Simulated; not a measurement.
# Bi2Te3 (Tellurobismuthite): G0W0 under other settings

A base run on Bi2Te3 (Tellurobismuthite), then changed inputs.

Program: an electronic-structure code. Level of theory: G0W0 on PBE, plane waves, PAW; PAW set soft_1. Results are calculated unless marked as measured.

## (1) Starting point

The structure is trigonal, space group R-3m (No. 166). Conventional cell: a = 4.386 Å, b = 4.386 Å, c = 30.497 Å, α = 90.00°, β = 90.00°, γ = 120.00°. Bi has 6 Te at 3.07 to 3.25 Å nearest. Te has 6 Bi at 3.25 Å nearest. Nearest to Te lie 3 Bi at 3.07 Å. Farther neighbours and most contacts between anions are not listed.

The cell and positions come from the Crystallography Open Database and are kept as given unless a step says otherwise. Spin-orbit coupling is left out unless a step names it.

## (2) The base run: 4×4×4 mesh, 384 empty bands, screening to 100 eV, PAW set soft_1 files

G0W0 replaces the xc potential by the self-energy, built once from these orbitals. Only a window of levels is corrected, while the sums run over the empty bands that the input names. This step takes PAW set soft_1 files.

input.yaml

```yaml
crystal:
  lattice:
    - [2.193, 1.2661291403, 10.1656666667]
    - [-2.193, 1.2661291403, 10.1656666667]
    - [0.0, -2.5322582807, 10.1656666667]
  atoms:
    - { symbol: Bi, position: [0.4, 0.4, 0.4] }
    - { symbol: Bi, position: [0.6, 0.6, 0.6] }
    - { symbol: Te, position: [0.0, 0.0, 0.0] }
    - { symbol: Te, position: [0.2095, 0.2095, 0.2095] }
    - { symbol: Te, position: [0.7905, 0.7905, 0.7905] }
kpoints:
  mp_grid: { grid: [4, 4, 4] }
hamiltonian:
  xc: pbe
  pseudopotentials: { kind: paw, paw: { folder: soft_1 } }
scf:
  occupations: { method: fixed }
gw:
  n_empty_bands: 384
  ecut_chi: 100
  qp_bands: [v2, c2]
  qp_kpoints: band_edges
  screening: { model: contour_deformation }
```

Command:

```sh
$ dft run input.yaml --threads 2 --pin off --max-ram 92160MiB --backend cuda --events-out ev --progress --plain --runs-dir out --devices 1 --max-vram 13GiB
```

Numbers of over 12 decimals in the logs are rounded to 6 here.

Output:

```text
GPUs: using 1 of 1 available (devices: 1).
Engine: dft, x86_64-unknown-linux-gnu
Pseudopotentials: kind: paw
Pseudopotential: Bi, paw, valence charge 15, recommended cutoff 420 eV (normal), soft_1/Bi.paw
Pseudopotential: Te, paw, valence charge 16, recommended cutoff 420 eV (normal), soft_1/Te.paw
Functional definition: PBE
  parameter kappa = 0.804
  parameter beta = 0.066725
  exchange = pbe_x(kappa = kappa, mu = beta*pi^2/3)
  correlation = pbe_c(beta = beta)
device memory: the entry about to start is reckoned to put 3.6 GiB on a device that reports 33.1 GiB free (of which the cap on the GPU budget leaves the run 13.0 GiB)
GPU FFT provider: cuFFT
GPU libraries: cuBLAS 13.8.2, cuFFT 12.4.0, cuSOLVER 12.3.4
Crystal: 5 atoms, lattice volume = 169.357 Å³
Basis set: ecut = 420 eV, 3345 PW (Γ)
Bands: 47, of which v1, the nominal top of the filled ones, is band 39 counted from 1 (38 counted from 0)
Symmetry: 12 space group operations
Space group: R-3m (ITA 166), of the structure as read, at distance tolerance 5.5e-5 Å
k-points: 13 of 64
Non-local potential: Bi, projectors of the file, l = 0: 2, l = 1: 2, l = 2: 2, l = 3: 1
Non-local potential: Te, projectors of the file, l = 0: 2, l = 1: 2, l = 2: 2, l = 3: 1
PAW form: soft (Blöchl's): semilocal exchange-correlation on the pseudo side does not see the compensation charge
PAW one-centre angular grid: Bi, 590 points (default); XC on 64 Gauss nodes
PAW one-centre angular grid: Te, 590 points (default); XC on 64 Gauss nodes
Initial density: superposition of atomic densities (chi_scale 0.1, normalization cell, long waves kept (reshape's long-wave potential 0.06 eV rms))
Initial wavefunctions: pseudopotential atomic-orbital guess
GPU buffer pool allocated for 373248 grid points (all kernels)
GPU transforms: local potential and band sums: pruned to the plane-wave sphere, on 72×72×72
Functional: x = pbe(κ = 0.804, μ = 0.219515), c = pbe(β = 0.066725)
SCF iter   1: F=—  HF=-45739.874483 eV  |F-HF|=—  |Δ(HF+E_count)|=         —  Δρ=1.54e-2  dr2=6.64e-1  ethr=3.10e-3  ⟨swp⟩=5.0  Hψ=2043  notcnv=0  defer=69
preconditioner: auto → Resta (q_TF=auto, 2.398 Å⁻¹)  ε∞=4.2  [insulator: Δε(μ)=0.339 eV  Ē_g=8.486 eV  n_scr=42 (ndim 8)  ℏωp=15.1 eV  f_vac=0.006  ε∞_Penn≈4.2]
SCF iter   2: F=—  HF=-45739.777419 eV  |F-HF|=—  |Δ(HF+E_count)|=   9.71e-2  Δρ=8.41e-3  dr2=1.54e-1  ethr=8.52e-4  ⟨swp⟩=2.5  Hψ=755  notcnv=0  defer=73
SCF iter   3: F=—  HF=-45739.766654 eV  |F-HF|=—  |Δ(HF+E_count)|=   1.08e-2  Δρ=1.92e-3  dr2=9.87e-3  ethr=1.97e-4  ⟨swp⟩=3.0  Hψ=768  notcnv=0  defer=75
SCF iter   4: F=—  HF=-45739.768876 eV  |F-HF|=—  |Δ(HF+E_count)|=   2.22e-3  Δρ=8.87e-4  dr2=9.97e-3  ethr=1.27e-5  ⟨swp⟩=3.0  Hψ=976  notcnv=0  defer=75
[...]
E_band       = -990.747338
  E_kinetic    = 1020.882691
  E_local      = -7563.862564  (includes V_loc(G=0)·N_el)
  E_nonlocal   = 1014.231012
  E_hartree    = 3438.810607
  E_xc         = -671.627250
  E_vxc        = -568.814340  (∫ρ·V_xc dr)
  E_paw        = -35336.179786  (= ΣΔE_a)
  E_vpaw       = -1770.800430  (= ΣTr[D̂ρ^β])
  E_aug_tail   = 0.000666  (compensation charges beyond the density's cutoff)
  E_ewald      = -7642.023672
  E_smearing   = -0.000000  (= −TS)
  E_closure    = -0.000000  (closes the sum)
  Σ components = -45739.768295   (vs F -45739.768295, Δ=0.00e0)
--- Band table (eV; the first three rows and the last of 13) ---
  k-point 0: bands = [... 35 lower, 7.6126, 8.4550, 8.4550, 9.3169, 9.6167, 9.9727, 9.9727, 11.2924, ... 4 higher]
  k-point 1: bands = [... 35 lower, 7.2963, 8.3398, 8.4425, 8.7022, 10.3398, 10.7489, 10.7844, 11.8358, ... 4 higher]
  k-point 2: bands = [... 35 lower, 6.4119, 6.9060, 8.4054, 8.8091, 9.8993, 10.3783, 12.0689, 12.1063, ... 4 higher]
  k-point 12: bands = [... 35 lower, 7.9080, 8.1646, 8.1646, 8.8790, 10.1642, 10.4551, 10.4551, 10.9663, ... 4 higher]
--- G₀W₀: contour deformation, 8 samples at zero and on the imaginary axis and 1 off it, 64 q-points, 384 empty bands' worth ---
  eigenvalues of the whole cell's RPA ε∞ on this k-mesh (on a slab, of 1 + 4πα/V) = 47.2119, 47.2119, 53.8611; static W/v taken at q = 0 is 0.022342
  gw.qp_kpoints: band_edges: 8 of 13 stored k-points solved, in 1 pass; an edge of the gap read off the rows below is read off those points alone
    valence top: of the k-points left out ik 1 came nearest to being solved in a further pass, in band 39 (counted from 1, as in the quasiparticle table): it holds the edge there only if its correction is more favourable than any solved in that band by at least 0.594 eV; those differ by 0.117 eV
    conduction bottom: of the k-points left out ik 1 came nearest to being solved in a further pass, in band 40 (counted from 1, as in the quasiparticle table): it holds the edge there only if its correction is more favourable than any solved in that band by at least 0.693 eV; those differ by 0.064 eV
    ik  band        ε_KS         Σx   Σc(E_QP)       V_xc       Z   E_QP_lin       E_QP  E_QP is
     0    38      8.4550   -15.3287     1.1331   -13.8791  0.7393     8.1304     8.1384  root
     0    39      9.3169   -14.6089     0.0661   -14.3351  0.7530     9.1096     9.1094  root
     0    40      9.6167   -10.0407    -2.8297   -12.8400  0.7708     9.5864     9.5864  root
     0    41      9.9727   -10.0287    -2.9020   -12.8814  0.7594     9.9234     9.9234  root
     2    38      8.4054   -15.2978     1.1283   -13.8482  0.7389     8.0768     8.0842  root
     2    39      8.8091   -14.7722     0.4751   -14.0387  0.7501     8.5521     8.5506  root
     2    40      9.8993    -9.8149    -2.9450   -12.7275  0.7692     9.8669     9.8669  root
     2    41     10.3783    -9.9731    -2.9814   -12.9154  0.7575    10.3392    10.3393  root
[...]
12    38      8.1646   -15.2925     1.3537   -13.6259  0.7284     7.8438     7.8517  root
    12    39      8.8790   -14.5539     0.3352   -14.0207  0.7489     8.6808     8.6811  root
    12    40     10.1642   -10.2117    -3.0620   -13.2288  0.7501    10.1193    10.1192  root
    12    41     10.4551   -10.2371    -3.1313   -13.3324  0.7446    10.4188    10.4190  root
[key lines of the parts left out:]
SCF converged after 8 iterations
Free energy (F): -45739.768295 eV
Fermi energy:    9.316916 eV
```

Wall time 56 s (1 × NVIDIA H100 80GB HBM3 (shared by 6 runs) with 2 threads of AMD EPYC 7R13 (Zen 3), shared host); peak memory 1.8 GiB.

Reading the cycles: dr2 is the Hartree energy of the density residual (eV), the measure of convergence; HF is the Harris–Foulkes estimate of the energy, which meets the free energy F at convergence.

Numbers from this step:

```yaml
bands_summed: 423
rpa_eps_infinity_on_this_mesh_eigenvalues: 47.21, 47.21, 53.86
plane_waves_in_the_screening_matrix: 389
q_points_in_the_mesh: 64
g0w0_gap_on_the_mesh: 0.4770 eV
k_of_the_valence_top: 0, 0, 0
k_of_the_conduction_bottom: 0, 0, 0
starting_gap_on_the_mesh: 0.2997 eV
z_at_the_valence_top: 0.7530
z_at_the_conduction_bottom: 0.7708
least_direct_g0w0_gap_on_the_computed_points: 0.4770 eV
```

The gap on the mesh goes from 0.30 eV to 0.48 eV, a correction of +0.18 eV. Between the two edge states, bare exchange in place of the xc potential would open the gap by 3.07 eV, and correlation takes back 2.90 eV.

## (3) Variant: potentials

Other atomic data (norm-conserving) test the pseudisation: the cutoff goes from 420 to 1120 eV, with the same valence electrons.

This step: G0W0 on PBE, plane waves, norm-conserving pseudopotentials.

Edit input.yaml of step 2 so:

```diff
@@ -15,3 +15,3 @@
   xc: pbe
-  pseudopotentials: { kind: paw, paw: { folder: soft_1 } }
+  pseudopotentials: { kind: nc }
 scf:
```

Output:

```text
GPUs: using 1 of 1 available (devices: 1).
[...]
GPU FFT provider: cuFFT
GPU libraries: cuBLAS 13.8.2, cuFFT 12.4.0, cuSOLVER 12.3.4
Crystal: 5 atoms, lattice volume = 169.357 Å³
Basis set: ecut = 1120 eV, 14359 PW (Γ)
Bands: 47, of which v1, the nominal top of the filled ones, is band 39 counted from 1 (38 counted from 0)
[... 1 set-up line as in the run before ...]
[...]
k-points: 13 of 64
[...]
GPU buffer pool allocated for 1728000 grid points (all kernels)
[...]
SCF iter   1: F=—  HF=-13007.165427 eV  |F-HF|=—  |Δ(HF+E_count)|=         —  Δρ=1.60e-2  dr2=6.68e-1  ethr=3.10e-3  ⟨swp⟩=5.0  Hψ=1890  notcnv=0  defer=71
[...]
SCF iter   8: F=-13007.051603 eV  HF=-13007.051603 eV  |F-HF|=2.31e-8  |Δ(HF+E_count)|=   2.53e-6  Δρ=5.90e-6  dr2=7.90e-8  ethr=1.28e-10  ⟨swp⟩=11.5  Hψ=2798  notcnv=0
SCF 1 converged in 8 iterations: F = -13007.051603 eV  dr2 = 7.90e-8
[...]
NSCF: frozen V_eff on 13 k-points
[...]
G₀W₀ screening: q 1/13
[... further progress lines ...]
[...]
SCF converged after 8 iterations
Free energy (F): -13007.051603 eV
[...]
Internal energy: -13007.051603 eV  (E = F + TS)
E sigma→0 (E₀):  -13007.051603 eV
Fermi energy:    9.542479 eV
[...]
--- Band table (eV; the first three rows and the last of 13) ---
  k-point 0: bands = [... 35 lower, 7.8346, 8.6781, 8.6781, 9.5425, 9.8324, 10.1900, 10.1900, 11.5104, ... 4 higher]
  k-point 1: bands = [... 35 lower, 7.5183, 8.5623, 8.6667, 8.9244, 10.5559, 10.9627, 11.0004, 12.0527, ... 4 higher]
  k-point 2: bands = [... 35 lower, 6.6348, 7.1283, 8.6288, 9.0339, 10.1143, 10.5948, 12.2819, 12.3280, ... 4 higher]
  k-point 12: bands = [... 35 lower, 8.1295, 8.3874, 8.3874, 9.1038, 10.3822, 10.6721, 10.6721, 11.1830, ... 4 higher]
[...]
`?` marks the rows in doubt; gw_qp.tsv's column doubts and the gw_qp event give each row's grounds
[...]
0    38      8.6781   -15.3138     1.1426   -13.8701  0.7387     8.3720     8.3770  root
     0    39      9.5425   -14.5873     0.0709   -14.3305  0.7530     9.3568     9.3566  root
     0    40      9.8324   -10.0560    -2.8144   -12.8510  0.7708     9.8130     9.8130  root
     0    41     10.1900   -10.0269    -2.8872   -12.8813  0.7593    10.1573    10.1573  root
     2    38      8.6288   -15.2830     1.1381   -13.8396  0.7392     8.3181     8.3234  root
     2    39      9.0339   -14.7559     0.4846   -14.0336  0.7501     8.7970     8.7962  root
     2    40     10.1143    -9.8220    -2.9315   -12.7336  0.7691    10.0944    10.0944  root
     2    41     10.5948    -9.9709    -2.9667   -12.9155  0.7576    10.5727    10.5728  root
     5    38      7.7621   -14.3845     1.2624   -12.8329  0.7334     7.4802     7.4729  root ?
[...]
12    38      8.3874   -15.2779     1.3633   -13.6163  0.7286     8.0840     8.0890  root
    12    39      9.1038   -14.5290     0.3371   -14.0114  0.7485     8.9230     8.9232  root
    12    40     10.3822   -10.2259    -3.0450   -13.2413  0.7492    10.3525    10.3525  root
    12    41     10.6721   -10.2374    -3.1162   -13.3361  0.7441    10.6546    10.6546  root
```

The job ended after 2 min (1 × NVIDIA H100 80GB HBM3 (shared by 6 runs) with 2 threads; peak memory 3.1 GiB).

The G0W0 gap on the mesh is 0.456 eV.

Against the base:

```tsv
setting	base	variant
files	PAW set soft_1	norm-conserving
```

```tsv
quantity	variant	base
starting gap on the mesh	0.290	0.300
G0W0 gap on the mesh	0.456	0.477
least direct G0W0 gap on the computed points	0.456	0.477
Z at the valence top	0.753	0.753
Z at the conduction bottom	0.771	0.771
```

## (4) Variant: potentials

This step: G0W0 on PBE, plane waves, PAW.

Edit input.yaml of step 3 so:

```diff
@@ -15,3 +15,3 @@
   xc: pbe
-  pseudopotentials: { kind: nc }
+  pseudopotentials: { kind: paw, source: dft }
 scf:
```

Output:

```text
GPUs: using 1 of 1 available (devices: 1).
[...]
GPU FFT provider: cuFFT
GPU libraries: cuBLAS 13.8.2, cuFFT 12.4.0, cuSOLVER 12.3.4
Crystal: 5 atoms, lattice volume = 169.357 Å³
Basis set: ecut = 640 eV, 6203 PW (Γ)
Bands: 57, of which v1, the nominal top of the filled ones, is band 47 counted from 1 (46 counted from 0)
[... 1 set-up line as in the run before ...]
[...]
k-points: 13 of 64
[...]
GPU buffer pool allocated for 729000 grid points (all kernels)
[...]
SCF iter   1: F=—  HF=-53095.333424 eV  |F-HF|=—  |Δ(HF+E_count)|=         —  Δρ=1.54e-2  dr2=5.99e-1  ethr=3.10e-3  ⟨swp⟩=5.0  Hψ=2241  notcnv=0  defer=93
[...]
SCF iter   9: F=-53095.231467 eV  HF=-53095.231467 eV  |F-HF|=2.47e-10  |Δ(HF+E_count)|=   2.39e-7  Δρ=3.08e-6  dr2=1.78e-8  ethr=1.06e-10  ⟨swp⟩=14.1  Hψ=3780  notcnv=0
SCF 1 converged in 9 iterations: F = -53095.231467 eV  dr2 = 1.78e-8
[...]
G₀W₀ screening: q 1/13
[... further progress lines ...]
[...]
SCF converged after 9 iterations
Free energy (F): -53095.231467 eV
[...]
Internal energy: -53095.231467 eV  (E = F + TS)
E sigma→0 (E₀):  -53095.231467 eV
Fermi energy:    10.297656 eV
[...]
--- Band table (eV; the first three rows and the last of 13) ---
  k-point 0: bands = [... 43 lower, 8.5924, 9.4343, 9.4343, 10.2977, 10.5973, 10.9542, 10.9542, 12.2725, ... 6 higher]
  k-point 1: bands = [... 43 lower, 8.2766, 9.3193, 9.4224, 9.6828, 11.3205, 11.7305, 11.7657, 12.8167, ... 6 higher]
  k-point 2: bands = [... 43 lower, 7.3914, 7.8856, 9.3847, 9.7894, 10.8802, 11.3598, 13.0497, 13.0857, ... 6 higher]
  k-point 12: bands = [... 43 lower, 8.8880, 9.1440, 9.1440, 9.8598, 11.1444, 11.4361, 11.4361, 11.9476, ... 6 higher]
[...]
0    46      9.4343   -15.3225     1.1312   -13.8700  0.7393     9.1024     9.1130  root
     0    47     10.2977   -14.6037     0.0647   -14.3278  0.7531    10.0869    10.0865  root
     0    48     10.5973   -10.0369    -2.8420   -12.8343  0.7709    10.5527    10.5527  root
     0    49     10.9542   -10.0193    -2.9141   -12.8700  0.7595    10.8908    10.8907  root
     2    46      9.3847   -15.2914     1.1259   -13.8393  0.7392     9.0486     9.0584  root
     2    47      9.7894   -14.7660     0.4725   -14.0305  0.7500     9.5287     9.5265  root
     2    48     10.8802    -9.8084    -2.9559   -12.7185  0.7693    10.8344    10.8344  root
     2    49     11.3598    -9.9634    -2.9923   -12.9030  0.7575    11.3070    11.3070  root
[...]
12    46      9.1440   -15.2864     1.3511   -13.6176  0.7286     8.8156     8.8263  root
    12    47      9.8598   -14.5509     0.3256   -14.0156  0.7487     9.6502     9.6501  root
    12    48     11.1444   -10.2068    -3.0686   -13.2206  0.7503    11.0897    11.0897  root
    12    49     11.4361   -10.2288    -3.1422   -13.3219  0.7454    11.3866    11.3869  root
```

The job ended after 56 s (1 × NVIDIA H100 80GB HBM3 (shared by 6 runs) with 2 threads; peak memory 2.2 GiB).

The G0W0 gap on the mesh is 0.466 eV.

Against the base:

```tsv
setting	base	variant
files	PAW set soft_1	hard PAW
```

```tsv
quantity	variant	base
starting gap on the mesh	0.300	0.300
G0W0 gap on the mesh	0.466	0.477
least direct G0W0 gap on the computed points	0.466	0.477
Z at the valence top	0.753	0.753
Z at the conduction bottom	0.771	0.771
```

## (5) Summary of results

```json
{
 "base": "0.48 eV, 56 s",
 "potentials": "0.47 eV, 56 s"
}
```

**Reading.** Potentials: the gap moves by −0.02 eV and the time by a factor of 2.2 (the plane-wave cutoff goes from 420 to 1120 eV). Potentials: the gap moves by −0.01 eV (the plane-wave cutoff goes from 420 to 640 eV). All runs here use a coarse mesh and modest cutoffs; they test settings and are not final values. Where an edge is built on 6p states of lead, bismuth or thallium, scalar-relativistic gaps usually stand too wide, by a few tenths to over one eV. With atoms this heavy and so narrow a gap, spin-orbit coupling can invert the bands. These scalar-relativistic gaps are then model values, not to be set against experiment, and a spin-orbit change taken from DFT can't simply be added. The RPA ε∞ on this mesh reaches over 25; with a narrow direct gap a coarse mesh can overstate it, and the correction is then too small.

[Paths, hosts, dates, memory and timing lines, banners, echoed tables and standing remarks are left out of the program output.]

[Logs are printed without paths, hosts, clocks, repeated set-up lines and the standing remarks that a program may print on its own settings, such as how far it seeks lower states.]

[Runs of the session that timed out or met a known fault of the program may be left out.]

[Cells called generated may have been cut or substituted from an entry of the Crystallography Open Database or the Materials Project.]

[Hosts, paths, dates, database ids (printed as entryN), source tags and the programs' standing remarks are cut or masked in the printed files.]
